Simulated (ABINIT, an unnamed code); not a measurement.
Two runs on ZnWO4 (P2/c).

```
Zn W O
1.0
     4.69860    0.00000    0.00000
     0.00000    5.72930    0.00000
    -0.05299    0.00000    4.93642
Zn W O
2 2 8
Direct
  0.50000 0.68400 0.25000
  0.50000 0.31600 0.75000
  0.00000 0.18258 0.25000
  0.00000 0.81742 0.75000
  0.21690 0.10510 0.93630
  0.78310 0.10510 0.56370
  0.78310 0.89490 0.06370
  0.21690 0.89490 0.43630
  0.25650 0.37770 0.39960
  0.74350 0.37770 0.10040
  0.74350 0.62230 0.60040
  0.25650 0.62230 0.89960
```

The cell and positions come from the Crystallography Open Database and are kept as given unless a step says otherwise. Spin-orbit coupling is left out unless a run names it.

The first (ABINIT, G0W0 on LDA, norm-conserving files, 4×2×2 mesh, 219 bands, screening to 141.5 eV, Godby-Needs plasmon pole) moved the gap on the mesh from 2.88 eV to 4.68 eV.

Question: What gap does the second give (unnamed code, G0W0 on LDA, PAW, 4×2×2 mesh, 211 bands, screening to 141.5 eV, contour deformation)?

4.52 eV, that is −0.16 eV from the first. The starting gaps already differ by −0.03 eV, and the corrections by −0.13 eV.

In the G0W0 run levels were corrected at 2 k points alone, so a gap called «on the mesh» is the least over those, and an edge elsewhere would be missed.

The 4×2×2 mesh is coarse for this cell (its supercell is 10 Å along the shortest edge). The RPA ε∞ on it, from the LDA start, is 5.05, 5.12 and 5.77; such meshes misread the long-range screening, most where the gap is narrow.

Measured cost of this study's runs, whether or not they are used above (LDA, ZnWO4, 12 atoms), on shared hosts:

| program | run | k-mesh | cutoff | bands | empty bands | screening cutoff | frequencies | hardware | wall time |
| --- | --- | --- | --- | --- | --- | --- | --- | --- | --- |
| unnamed code | G0W0 | 4×2×2 | 420 eV | – | 161 | 141.5 eV | contour deformation | 16 threads of Arm Neoverse N1 | 40 s |

Each time is that of one step. Some steps read the files of earlier runs, which need not all be listed here.

[Paths, hosts, dates, memory and timing lines, banners, echoed tables and standing remarks are left out of the program output.]

[Logs are printed without paths, hosts, clocks, repeated set-up lines and the standing remarks that a program may print on its own settings, such as how far it seeks lower states.]

[Runs of the session that timed out or met a known fault of the program may be left out.]

[Hosts, paths, dates, database ids (printed as entryN), source tags and the programs' standing remarks are cut or masked in the printed files.]

[G0W0 gaps are taken among the corrected bands and points alone; a level outside them can change the order at an edge.]

[Where the unnamed code stands beside ABINIT at settings called matched, ABINIT's density can come from a denser mesh and the files from another edition; pairs whose starting gaps differed by over 0.03 eV were left out, so agreement reads better than it is.]
